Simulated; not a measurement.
**TePb (Fm-3m): phonons up a ladder of methods**

Aim: how much do the phonons of TePb (Fm-3m) hang on the functional and the potentials, and what does each cost?

Program: an electronic-structure code. Level of theory: DFT LDA, scalar-relativistic, plane waves, PAW; PAW set soft_1, in the first sound run; inputs show where later runs differ. Results are calculated unless marked as measured.

**1. The starting structure**

It takes space group Fm-3m (No. 225, cubic). The conventional cell has a = 6.462 Å, b = 6.462 Å, c = 6.462 Å, α = 90.00°, β = 90.00°, γ = 90.00°. Nearest to Te lie 6 Pb at 3.23 Å. Nearest to Pb lie 6 Te at 3.23 Å. Farther neighbours and most contacts between anions are not listed.

**2. Bringing the structure to rest, k-mesh 6×6×6**

The cell and atoms are relaxed, since residual forces and stress would shift the frequencies.

The input, input.yaml:

```yaml
crystal:
  lattice:
    - [0.0, 3.231, 3.231]
    - [3.231, 0.0, 3.231]
    - [3.231, 3.231, 0.0]
  atoms:
    - { symbol: Te, position: [0.5, 0.5, 0.5] }
    - { symbol: Pb, position: [0.0, 0.0, 0.0] }
kpoints:
  mp_grid: { grid: [6, 6, 6] }
hamiltonian:
  xc: lda
  pseudopotentials: { kind: paw, paw: { folder: soft_1 }, xc_functional: pbe }
scf:
  occupations: { method: gaussian, width: 0.02 }
output:
  forces: true
  stress: true
  eigenvalues: true
  write_density: true
  write_potential: true
  elf: true
  volumetric_format: npy
relax:
  adjacent_minimum: "off"
  f_tol: 0.005
  max_steps: 80
  cell: { stress_tol: 0.05 }
```

On the command line:

```sh
$ dft run input.yaml --threads 4 --pin off --max-ram 16384MiB --backend cpu --events-out ev --progress --plain --runs-dir out
```

Numbers of over 12 decimals in the logs are rounded to 6 here.

Log:

```text
Engine: dft, aarch64-unknown-linux-gnu
Pseudopotentials: kind: paw
Pseudopotential: Te, paw, valence charge 16, recommended cutoff 420 eV (normal), soft_1/Te.paw
Pseudopotential: Pb, paw, valence charge 14, recommended cutoff 420 eV (normal), soft_1/Pb.paw
Functional definition: SPW92
  exchange = slater_x
  correlation = pw_c
Crystal: 2 atoms, lattice volume = 67.459 Å³
Basis set: ecut = 420 eV, 1363 PW (Γ)
Bands: 19, of which v1, the nominal top of the filled ones, is band 15 counted from 1 (14 counted from 0)
Symmetry: 48 space group operations
Space group: Fm-3m (ITA 225), of the structure as read, at distance tolerance 4.1e-5 Å
k-points: 16 of 216
Non-local potential: Te, projectors of the file, l = 0: 2, l = 1: 2, l = 2: 2, l = 3: 1
Non-local potential: Pb, projectors of the file, l = 0: 2, l = 1: 2, l = 2: 2, l = 3: 1
PAW form: soft (Blöchl's): semilocal exchange-correlation on the pseudo side does not see the compensation charge
PAW frozen core: Te, regenerated for the run's functional, and the local potential with it (the file was generated under x = pbe(κ = 0.804, μ = 0.219515), c = pbe(β = 0.066725))
PAW frozen core: Pb, regenerated for the run's functional, and the local potential with it (the file was generated under x = pbe(κ = 0.804, μ = 0.219515), c = pbe(β = 0.066725))
PAW one-centre angular grid: Te, 590 points (default); XC on 64 Gauss nodes
PAW one-centre angular grid: Pb, 590 points (default); XC on 64 Gauss nodes
Initial density: superposition of atomic densities (chi_scale 0.1, normalization cell, long waves kept (reshape's long-wave potential 0.00 eV rms))
Initial wavefunctions: pseudopotential atomic-orbital guess
Functional: x = slater, c = lda
SCF iter   1: F=—  HF=-18432.542699 eV  |F-HF|=—  |Δ(HF+E_count)|=         —  Δρ=2.57e-2  dr2=1.25e0  ethr=3.10e-3  ⟨swp⟩=8.1  Hψ=1781  notcnv=0
preconditioner: auto → none  [insulator: Δε(μ)=0.960 eV  Ē_g=14.175 eV  σ=0.020 eV  W_gap=1.00  n_scr=14 (ndim 8)  ℏωp=20.2 eV  f_vac=0.000  D(μ)=0.00/eV (n_scr^D=0)  ε∞_Penn≈3.0]
SCF iter   2: F=—  HF=-18432.163259 eV  |F-HF|=—  |Δ(HF+E_count)|=   3.79e-1  Δρ=9.15e-3  dr2=1.11e-1  ethr=3.10e-3  ⟨swp⟩=3.9  Hψ=717  notcnv=0
SCF iter   3: F=—  HF=-18432.120341 eV  |F-HF|=—  |Δ(HF+E_count)|=   4.29e-2  Δρ=2.93e-3  dr2=5.01e-3  ethr=3.71e-4  ⟨swp⟩=3.2  Hψ=746  notcnv=0
SCF iter   4: F=—  HF=-18432.118937 eV  |F-HF|=—  |Δ(HF+E_count)|=   1.40e-3  Δρ=5.97e-4  dr2=2.15e-4  ethr=1.67e-5  ⟨swp⟩=3.0  Hψ=605  notcnv=0
SCF iter   5: F=—  HF=-18432.118895 eV  |F-HF|=—  |Δ(HF+E_count)|=   4.23e-5  Δρ=6.27e-5  dr2=2.23e-6  ethr=7.15e-7  ⟨swp⟩=2.1  Hψ=393  notcnv=0
SCF iter   6: F=—  HF=-18432.118893 eV  |F-HF|=—  |Δ(HF+E_count)|=   2.40e-6  Δρ=1.46e-5  dr2=5.40e-8  ethr=3.33e-10  ⟨swp⟩=12.3  Hψ=2930  notcnv=0
SCF iter   7: F=-18432.118893 eV  HF=-18432.118893 eV  |F-HF|=4.32e-9  |Δ(HF+E_count)|=   3.82e-8  Δρ=3.01e-6  dr2=6.64e-9  ethr=1.80e-10  ⟨swp⟩=6.3  Hψ=1774  notcnv=0
SCF 1 converged in 7 iterations: F = -18432.118893 eV  dr2 = 6.64e-9
  greatest PAW one-centre occupation: 0.999 electrons in one spin orbital (limit 2), on the Te atom at site 0 (counted from 0), in its partial waves of l = 2
relax step   1: F+E_penalty+E_count = -18432.11889280 eV  Δ(F+E_penalty+E_count) = +0.000e0 eV  max|allowed force component| = 1.584e-29 eV/Å  Δτ_max = 0.0000 Å  P = -1.695 GPa  Ω = 67.459 Å³  (7 SCF iters, dr2 threshold 1.00e-7 eV, accepted)
Crystal: 2 atoms, lattice volume = 64.098 Å³
Basis set: ecut = 420 eV, 1243 PW (Γ)
Initial density: handed on by an earlier stage of this run
Initial wavefunctions: those handed on with the density
iter 1 solved again at ethr=2.29e-6 eV; its pass at ethr=3.10e-3 eV (dr2=6.88e-4 eV) is discarded
SCF iter   1: F=—  HF=-18432.131515 eV  |F-HF|=—  |Δ(HF+E_count)|=         —  Δρ=9.11e-4  dr2=6.41e-4  ethr=2.29e-6  ⟨swp⟩=3.0  Hψ=2405  notcnv=0
preconditioner: auto → none  [insulator: Δε(μ)=0.549 eV  Ē_g=14.808 eV  σ=0.020 eV  W_gap=1.00  n_scr=14 (ndim 8)  ℏωp=20.7 eV  f_vac=0.005  D(μ)=0.00/eV (n_scr^D=0)  ε∞_Penn≈3.0]
SCF iter   2: F=—  HF=-18432.131416 eV  |F-HF|=—  |Δ(HF+E_count)|=   9.92e-5  Δρ=4.04e-4  dr2=1.24e-4  ethr=2.14e-6  ⟨swp⟩=1.0  Hψ=304  notcnv=0
SCF iter   3: F=—  HF=-18432.131411 eV  |F-HF|=—  |Δ(HF+E_count)|=   4.32e-6  Δρ=6.64e-5  dr2=6.11e-6  ethr=4.15e-7  ⟨swp⟩=2.0  Hψ=361  notcnv=0
SCF iter   4: F=—  HF=-18432.131410 eV  |F-HF|=—  |Δ(HF+E_count)|=   1.77e-6  Δρ=3.21e-5  dr2=4.99e-7  ethr=2.04e-8  ⟨swp⟩=2.2  Hψ=494  notcnv=0
SCF iter   5: F=-18432.131410 eV  HF=-18432.131410 eV  |F-HF|=7.78e-9  |Δ(HF+E_count)|=   5.99e-8  Δρ=6.99e-6  dr2=1.98e-8  ethr=6.67e-10  ⟨swp⟩=10.6  Hψ=2235  notcnv=0
SCF 2 converged in 5 iterations: F = -18432.131410 eV  dr2 = 1.98e-8
relax step   2: F+E_penalty+E_count = -18432.13140956 eV  Δ(F+E_penalty+E_count) = -1.252e-2 eV  max|allowed force component| = 3.589e-29 eV/Å  Δτ_max = 0.0000 Å  P = +0.686 GPa  Ω = 64.098 Å³  energy of the carried Pulay correction = +7.213e-4 eV  (5 SCF iters, dr2 threshold 2.00e-7 eV, accepted)
Crystal: 2 atoms, lattice volume = 65.031 Å³
iter 1 solved again at ethr=3.56e-7 eV; its pass at ethr=3.10e-3 eV (dr2=1.07e-4 eV) is discarded
SCF iter   1: F=—  HF=-18432.133048 eV  |F-HF|=—  |Δ(HF+E_count)|=         —  Δρ=2.63e-4  dr2=5.48e-5  ethr=3.56e-7  ⟨swp⟩=2.9  Hψ=2187  notcnv=0
preconditioner: auto → none  [insulator: Δε(μ)=0.578 eV  Ē_g=14.758 eV  σ=0.020 eV  W_gap=1.00  n_scr=14 (ndim 8)  ℏωp=20.6 eV  f_vac=0.009  D(μ)=0.00/eV (n_scr^D=0)  ε∞_Penn≈2.9]
SCF iter   2: F=—  HF=-18432.133040 eV  |F-HF|=—  |Δ(HF+E_count)|=   7.79e-6  Δρ=1.19e-4  dr2=1.11e-5  ethr=1.83e-7  ⟨swp⟩=1.0  Hψ=304  notcnv=0
iter 3 did not close the SCF: its close was put off for the readings that it lacked (scf_convergence_deferred on its scf_iter line)
SCF iter   3: F=-18432.133039 eV  HF=-18432.133039 eV  |F-HF|=1.20e-8  |Δ(HF+E_count)|=   5.66e-7  Δρ=1.29e-5  dr2=4.01e-8  ethr=3.69e-8  ⟨swp⟩=2.0  Hψ=354  notcnv=0
iter 4 did not close the SCF: its close was put off for the readings that it lacked (scf_convergence_deferred on its scf_iter line)
SCF iter   4: F=-18432.133039 eV  HF=-18432.133039 eV  |F-HF|=4.22e-9  |Δ(HF+E_count)|=   6.45e-8  Δρ=4.83e-6  dr2=8.31e-9  ethr=1.34e-10  ⟨swp⟩=2.3  Hψ=493  notcnv=0
iter 5 did not close the SCF: its close was put off for the readings that it lacked (scf_convergence_deferred on its scf_iter line)
SCF iter   5: F=-18432.133039 eV  HF=-18432.133039 eV  |F-HF|=8.73e-10  |Δ(HF+E_count)|=   1.27e-9  Δρ=1.37e-6  dr2=8.84e-10  ethr=2.77e-11  ⟨swp⟩=2.0  Hψ=456  notcnv=0
SCF iter   6: F=-18432.133039 eV  HF=-18432.133039 eV  |F-HF|=2.91e-11  |Δ(HF+E_count)|=  4.51e-10  Δρ=2.32e-7  dr2=2.81e-11  ethr=2.95e-12  ⟨swp⟩=6.1  Hψ=1747  notcnv=0
SCF 3 converged in 6 iterations: F = -18432.133039 eV  dr2 = 2.81e-11
relax step   3: F+E_penalty+E_count = -18432.13303947 eV  Δ(F+E_penalty+E_count) = -1.630e-3 eV  max|allowed force component| = 3.734e-29 eV/Å  Δτ_max = 0.0000 Å  P = -0.046 GPa  Ω = 65.031 Å³  energy of the carried Pulay correction = +5.147e-4 eV  (6 SCF iters, dr2 threshold 2.00e-7 eV, accepted)
Initial wavefunctions: pseudopotential atomic-orbital guess (no wavefunctions were taken with the density)
iter 1 solved again at ethr=2.71e-7 eV; its pass at ethr=3.10e-3 eV (dr2=8.12e-5 eV) is discarded
SCF iter   1: F=—  HF=-18432.132526 eV  |F-HF|=—  |Δ(HF+E_count)|=         —  Δρ=5.36e-5  dr2=3.33e-7  ethr=2.71e-7  ⟨swp⟩=3.4  Hψ=2669  notcnv=0
preconditioner: auto → none  [insulator: Δε(μ)=0.579 eV  Ē_g=14.758 eV  σ=0.020 eV  W_gap=1.00  n_scr=14 (ndim 8)  ℏωp=20.6 eV  f_vac=0.009  D(μ)=0.00/eV (n_scr^D=0)  ε∞_Penn≈2.9]
SCF iter   2: F=—  HF=-18432.132527 eV  |F-HF|=—  |Δ(HF+E_count)|=   6.07e-7  Δρ=2.45e-5  dr2=5.80e-8  ethr=1.11e-9  ⟨swp⟩=2.2  Hψ=533  notcnv=0
SCF iter   3: F=—  HF=-18432.132527 eV  |F-HF|=—  |Δ(HF+E_count)|=   1.80e-8  Δρ=4.66e-6  dr2=2.06e-9  ethr=1.93e-10  ⟨swp⟩=2.1  Hψ=545  notcnv=0
SCF iter   4: F=—  HF=-18432.132527 eV  |F-HF|=—  |Δ(HF+E_count)|=   1.10e-9  Δρ=4.78e-7  dr2=5.09e-11  ethr=6.88e-12  ⟨swp⟩=2.0  Hψ=425  notcnv=0
iter 5 did not close the SCF: its close was put off for the readings that it lacked (scf_convergence_deferred on its scf_iter line)
SCF iter   5: F=-18432.132527 eV  HF=-18432.132527 eV  |F-HF|=7.28e-12  |Δ(HF+E_count)|=  3.64e-12  Δρ=7.44e-8  dr2=1.38e-12  ethr=1.00e-12  ⟨swp⟩=1.0  Hψ=304  notcnv=0
SCF iter   6: F=-18432.132527 eV  HF=-18432.132527 eV  |F-HF|=3.64e-12  |Δ(HF+E_count)|=  7.28e-12  Δρ=6.72e-9  dr2=1.10e-14  ethr=1.00e-12  ⟨swp⟩=5.2  Hψ=1444  notcnv=0
SCF 4 converged in 6 iterations: F = -18432.132527 eV  dr2 = 1.10e-14
relax step   4: F+E_penalty+E_count = -18432.13252671 eV  Δ(F+E_penalty+E_count) = +5.128e-4 eV  max|allowed force component| = 3.681e-29 eV/Å  Δτ_max = 0.0000 Å  P = -0.049 GPa  Ω = 65.031 Å³  stress off target by 4.89e-2 GPa  SCF on the basis re-selected at this cell (its energy is not comparable with the rows above)  (6 SCF iters)
basis re-selected at this cell: Δ(F+E_penalty+E_count) = +5.128e-4 eV, ΔP = -0.003 GPa vs the last step (what re-selecting the basis moved, of the pressure what is left beyond the Pulay correction that the steps carried, after the strain that the cell walked since its last selection, with what the two solves' SCF thresholds leave and, on support functions, any second-order correction that the steps lacked; it is no m [...]
SCF converged after 6 iterations
Free energy (F): -18432.132527 eV
Harris-Foulkes:  -18432.132527 eV  (|F-HF|=3.64e-12)
Internal energy: -18432.132527 eV  (E = F + TS)
E sigma→0 (E₀):  -18432.132527 eV
Fermi energy:    9.315488 eV
--- Per-component energies (eV) ---
  E_band       = -308.196887
  E_kinetic    = 467.038915
  E_local      = -2671.768513  (includes V_loc(G=0)·N_el)
  E_nonlocal   = 381.249986
  E_hartree    = 1213.413790
  E_xc         = -327.272561
  E_vxc        = -242.485773  (∫ρ·V_xc dr)
  E_paw        = -14607.404855  (= ΣΔE_a)
  E_vpaw       = -669.059146  (= ΣTr[D̂ρ^β])
  E_aug_tail   = 0.000065  (compensation charges beyond the density's cutoff)
  E_ewald      = -2887.990373
  E_core_change = 0.601018  (= ΣΔE_core)
  E_smearing   = -0.000000  (= −TS)
  E_closure    = -0.000000  (closes the sum)
  Σ components = -18432.132527   (vs F -18432.132527, Δ=0.00e0)
--- Forces (eV/Å), atoms counted from 1 ---
  atom   1  Te     0.00000000    -0.00000000    -0.00000000
  atom   2  Pb    -0.00000000     0.00000000    -0.00000000
  max |Σ_I F_I| component: 6.10e-29 eV/Å
--- Stress (GPa, compression-positive) ---
       -0.048912      -0.000000      -0.000000
       -0.000000      -0.048912      -0.000000
       -0.000000      -0.000000      -0.048912
  P = ⅓ Tr σ = -0.0489 GPa (-0.489 kbar)
--- Band table (eV; the first three rows and the last of 16) ---
  k-point 0: bands = [... 11 lower, 3.3801, 7.5640, 7.5640, 7.5640, 13.0734, 13.0734, 13.0734, 14.8052]
  k-point 1: bands = [... 11 lower, 2.5885, 7.6415, 7.6415, 7.9949, 11.8572, 12.1128, 12.1128, 14.5995]
  k-point 2: bands = [... 11 lower, 1.0947, 7.8745, 7.8745, 8.6052, 10.3813, 10.7774, 10.7774, 15.5743]
  k-point 15: bands = [... 11 lower, 0.9879, 4.5957, 5.4560, 7.6685, 11.7929, 13.2621, 15.0752, 15.1292]
--- Relaxed structure (3 steps of the walk, 3 accepted, 1 SCFs on fresh bases) ---
  F+E_penalty+E_count = -18432.13252671 eV   max|allowed force component| = 3.681e-29 eV/Å   (the final SCF, on the basis selected at the relaxed cell)
  cell:  # Å, volume = 65.0312 Å³
    - [0, 3.191763, 3.191763]
    - [3.191763, 0, 3.191763]
    - [3.191763, 3.191763, 0]
  atoms:
    - { symbol: Te, position: [0.500000, 0.500000, 0.500000] }
    - { symbol: Pb, position: [0, 0, 0] }
```

Wall time 1.9 s (4 threads of Arm Neoverse V2, shared host); peak memory 0.33 GiB; 5.9 s of CPU time.

The steps of the relaxation:

| step | energy less that of the first step (eV) | largest force component (eV/Å) | pressure (GPa) | volume (Å³) |
| --- | --- | --- | --- | --- |
| 1 | 0.0000 | 0.0000 | -1.70 | 67.46 |
| 2 | -0.0125 | 0.0000 | 0.69 | 64.10 |
| 3 | -0.0141 | 0.0000 | -0.05 | 65.03 |
| 4* | -0.0136 | 0.0000 | -0.05 | 65.03 |

Relaxation steps marked * repeat the geometry before them on a plane-wave basis chosen anew for their cell, so energy and pressure can jump there.

Forces are held to the 48 operations that the run works with; a distortion that breaks them can't arise in this run.

| conventional cell, symmetrised | before | after | change |
| --- | --- | --- | --- |
| a (Å) | 6.462 | 6.384 | -1.2 % |
| b (Å) | 6.462 | 6.384 | -1.2 % |
| c (Å) | 6.462 | 6.384 | -1.2 % |
| volume (Å³/atom) | 33.73 | 32.52 | -3.6 % |

Final coordinates:

```
Te Pb
1.0
     0.00000    3.19176    3.19176
     3.19176    0.00000    3.19176
     3.19176    3.19176    0.00000
Te Pb
1 1
Direct
  0.50000 0.50000 0.50000
  0.00000 0.00000 0.00000
```

Numbers from this step:

- pressure: -0.04891 GPa
- gap on the k-mesh: 0.5789 eV
- volume per atom: 32.52 Å³
- direct gap on mesh: 0.5789 eV

Valence density in the ac plane of the conventional cell at fractional y = 0.000, with atoms of Te and Pb within 0.2 Å of it. It is the smooth field of the valence electrons, not physical close to the nuclei.

Ten steps, logarithmic in the rise over the least value, from '_' (0 e/Å³) to '@' (16 e/Å³), each cell a mean:
```
####==::....--**%%@@##==::....--**##
**++--..__..::==****++--......::==**
----..______..::----::::..____..::--
....__________....::....________....
....____________......__________....
::::..________..::::::..______....::
==--::..____..--==++==::..__..::--==
%%**--::....--++####**==::....::++##
@@%%==::....--**##%%##++::..::--**@@
@@##==::....--**######==::....--**%%
**++--......::==****++--..__..::==**
--::::..____..::------..______..::--
::....________........__________....
....__________........____________..
::::..______....::::::..________..::
++==::..__..::--====--::..____..--==
##**==::....::++##%%**--::....--++##
%%##++::..::--**@@@@%%==::....--**##
```
Columns run along a (6.4 Å), rows up along c (6.4 Å), edges of the conventional cell, whose origin can differ from the input's. Atoms in or near the plane, at fractional coordinates: Te at (0.50, 0.00), Te at (0.00, 0.50), Pb at (0.00, 0.00), Pb at (0.50, 0.50).

Electrostatic potential energy in the ac plane of the conventional cell at fractional y = 0.000, with atoms of Te and Pb within 0.2 Å of it. With pseudopotentials it is smooth inside the atoms' cores, unlike the true potential.

Ten even steps from '0' (-33 eV) to '9' (13 eV), each cell a mean:
```
002798528952798500
015899732325899720
468999975468999875
889999998899999998
999999999999999999
789999987788999987
247999852137899852
624898610003899625
962798400101798439
952798500002798528
325899720015899732
468999875468999975
899999998889999998
999999999999999999
788999987789999987
137899852247999852
003899625624898610
101798439962798400
```
Columns run along a (6.4 Å; values clipped at the 3rd and 97th percentile), rows up along c (6.4 Å), edges of the conventional cell, whose origin can differ from the input's. Atoms in or near the plane, at fractional coordinates: Te at (0.50, 0.00), Te at (0.00, 0.50), Pb at (0.00, 0.00), Pb at (0.50, 0.50).

ELF in the ac plane of the conventional cell at fractional y = 0.000, with atoms of Te and Pb within 0.2 Å of it. It is the smooth field of the valence electrons, not physical close to the nuclei.

Values, 10 rows by 16 columns, each cell a mean:
```
0.16 0.33 0.40 0.28 0.44 0.59 0.40 0.18 0.14 0.30 0.54 0.55 0.30 0.34 0.39 0.21
0.37 0.35 0.26 0.16 0.25 0.51 0.58 0.55 0.54 0.58 0.57 0.36 0.16 0.21 0.32 0.37
0.45 0.41 0.30 0.15 0.10 0.18 0.29 0.36 0.37 0.33 0.23 0.11 0.11 0.24 0.37 0.44
0.46 0.53 0.59 0.44 0.21 0.25 0.37 0.39 0.38 0.38 0.31 0.20 0.31 0.57 0.57 0.48
0.08 0.23 0.51 0.56 0.32 0.36 0.37 0.12 0.07 0.26 0.41 0.29 0.46 0.58 0.36 0.11
0.14 0.30 0.54 0.55 0.30 0.34 0.39 0.21 0.16 0.33 0.40 0.28 0.44 0.59 0.40 0.18
0.54 0.58 0.57 0.36 0.16 0.21 0.32 0.37 0.37 0.35 0.26 0.16 0.25 0.51 0.58 0.55
0.37 0.33 0.23 0.11 0.11 0.24 0.37 0.44 0.45 0.41 0.30 0.15 0.10 0.18 0.29 0.36
0.38 0.38 0.31 0.20 0.31 0.57 0.57 0.48 0.46 0.53 0.59 0.44 0.21 0.25 0.37 0.39
0.07 0.26 0.41 0.29 0.46 0.58 0.36 0.11 0.08 0.23 0.51 0.56 0.32 0.36 0.37 0.12
```
Columns run along a (6.4 Å), rows up along c (6.4 Å), edges of the conventional cell, whose origin can differ from the input's. Atoms in or near the plane, at fractional coordinates: Te at (0.50, 0.00), Te at (0.00, 0.50), Pb at (0.00, 0.00), Pb at (0.50, 0.50).

In this step the volume went from 33.73 to 32.52 Å³/atom.

**3. Relaxation, k-mesh 8×8×8**

The relaxation is repeated from its end, on the mesh and smearing that suit the cell and gap now reached.

input.yaml, the sections that differ from step 2:

```yaml
crystal:
  lattice:
    - [0.0, 3.1917633476, 3.1917633476]
    - [3.1917633476, 0.0, 3.1917633476]
    - [3.1917633476, 3.1917633476, 0.0]
  atoms:
    - { symbol: Te, position: [0.5, 0.5, 0.5] }
    - { symbol: Pb, position: [0.0, 0.0, 0.0] }
kpoints:
  mp_grid: { grid: [8, 8, 8] }
output:
  forces: true
  stress: true
  eigenvalues: true
# hamiltonian, scf, relax: as in step 2
```

Log:

```text
[...]
Crystal: 2 atoms, lattice volume = 65.031 Å³
Basis set: ecut = 420 eV, 1243 PW (Γ)
Bands: 19, of which v1, the nominal top of the filled ones, is band 15 counted from 1 (14 counted from 0)
Symmetry: 48 space group operations
[...]
k-points: 29 of 512
[...]
k-point 28: bands = [... 11 lower, 0.8402, 5.0097, 5.0097, 8.6671, 10.6231, 14.2619, 14.2619, 15.9611]
--- Relaxed structure (2 steps of the walk, 2 accepted, 1 SCFs on fresh bases) ---
[...]
cell:  # Å, volume = 64.9107 Å³
    - [0, 3.189790, 3.189790]
    - [3.189790, 0.0, 3.189790]
    - [3.189790, 3.189790, 0]
  atoms:
    - { symbol: Te, position: [0.500000, 0.500000, 0.500000] }
    - { symbol: Pb, position: [0, 0, 0] }
[key lines of the parts left out:]
SCF converged after 8 iterations
Free energy (F): -18432.131557 eV
Fermi energy:    9.345131 eV
P = ⅓ Tr σ = 0.0279 GPa (0.279 kbar)
```

Elapsed: 2.3 s, on 4 threads; peak memory 0.35 GiB; 7.7 s of CPU time.

Little changed from the start: no atom moved by 0.005 Å and no cell edge by 0.1 %.

Numbers from this step:

| Quantity | Value |
| --- | --- |
| pressure | 0.02793 GPa |
| gap on the k-mesh | 0.5750 eV |
| volume per atom | 32.46 Å³ |
| direct gap on mesh | 0.5750 eV |

In this step the volume went from 32.52 to 32.46 Å³/atom.

(Continued in part 2 of 4.)

[Logs are printed without paths, hosts, clocks, repeated set-up lines and the standing remarks that a program may print on its own settings, such as how far it seeks lower states.]

[Hosts, paths, dates, database ids (printed as entryN), source tags and the programs' standing remarks are cut or masked in the printed files.]
